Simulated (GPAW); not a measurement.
# Calculated records

SnS2 (Berndtite-2T): one start, several treatments of the self-energy. The structure is trigonal, space group P-3m1 (No. 164). Conventional cell: a = 3.639 Å, b = 3.639 Å, c = 5.868 Å, α = 90.00°, β = 90.00°, γ = 120.00°. Sn has 6 S at 2.56 Å nearest. S has 3 Sn at 2.56 Å nearest. Farther neighbours and most contacts between anions are not listed. The calculation used DFT, PBE, plane waves, PAW (and 1 further level or step) in GPAW 26.7.0, with cutoff 450 eV, GPAW PAW setups 1.2.1 data release, 3×3×2 k-mesh, nbands 162 in one of its runs. The G0W0, Godby-Needs plasmon pole is 2.842 eV and the G0W0, full frequency, Hilbert transform is 2.846 eV. The G0W0, multipole is 2.840 eV and the known limits are not at the basis limit; no spin-orbit coupling; coarse k mesh. It took 4 runs, 98 s in all on 4 MPI ranks of Arm Neoverse V1, shared host (the runs of this entry). G0W0, full frequency, Hilbert transform: +0.004 eV against G0W0, Godby-Needs plasmon pole. G0W0, multipole: −0.002 eV against G0W0, Godby-Needs plasmon pole. The database entry behind the starting cell differs from later determinations by our own check (c about 0.5 % short). The cell and positions come from the Crystallography Open Database and are kept as given unless a step says otherwise. Limits: no spin-orbit coupling. Bands and cutoff are finite, so the gap is not at the basis limit. The miss can reach some tenths of an eV and take either sign; the mesh is an error of its own. The 3×3×2 mesh is coarse for this cell, which bears on the long-range parts of exchange and screening.

```xyz
3
Lattice="3.6390 0.0000 0.0000 -1.8195 3.1515 0.0000 0.0000 0.0000 5.8680" Properties=species:S:1:pos:R:3 pbc="T T T"
Sn    0.0000    0.0000    0.0000
S     0.0000    2.1010    1.4670
S     1.8195    1.0505    4.4010
```

[Paths, hosts, dates, memory and timing lines, banners, echoed tables and standing remarks are left out of the program output.]

[Logs are printed without paths, hosts, clocks, repeated set-up lines and the standing remarks that a program may print on its own settings, such as how far it seeks lower states.]

[Runs of the session that timed out or met a known fault of the program may be left out.]

[Hosts, paths, dates, database ids (printed as entryN), source tags and the programs' standing remarks are cut or masked in the printed files.]
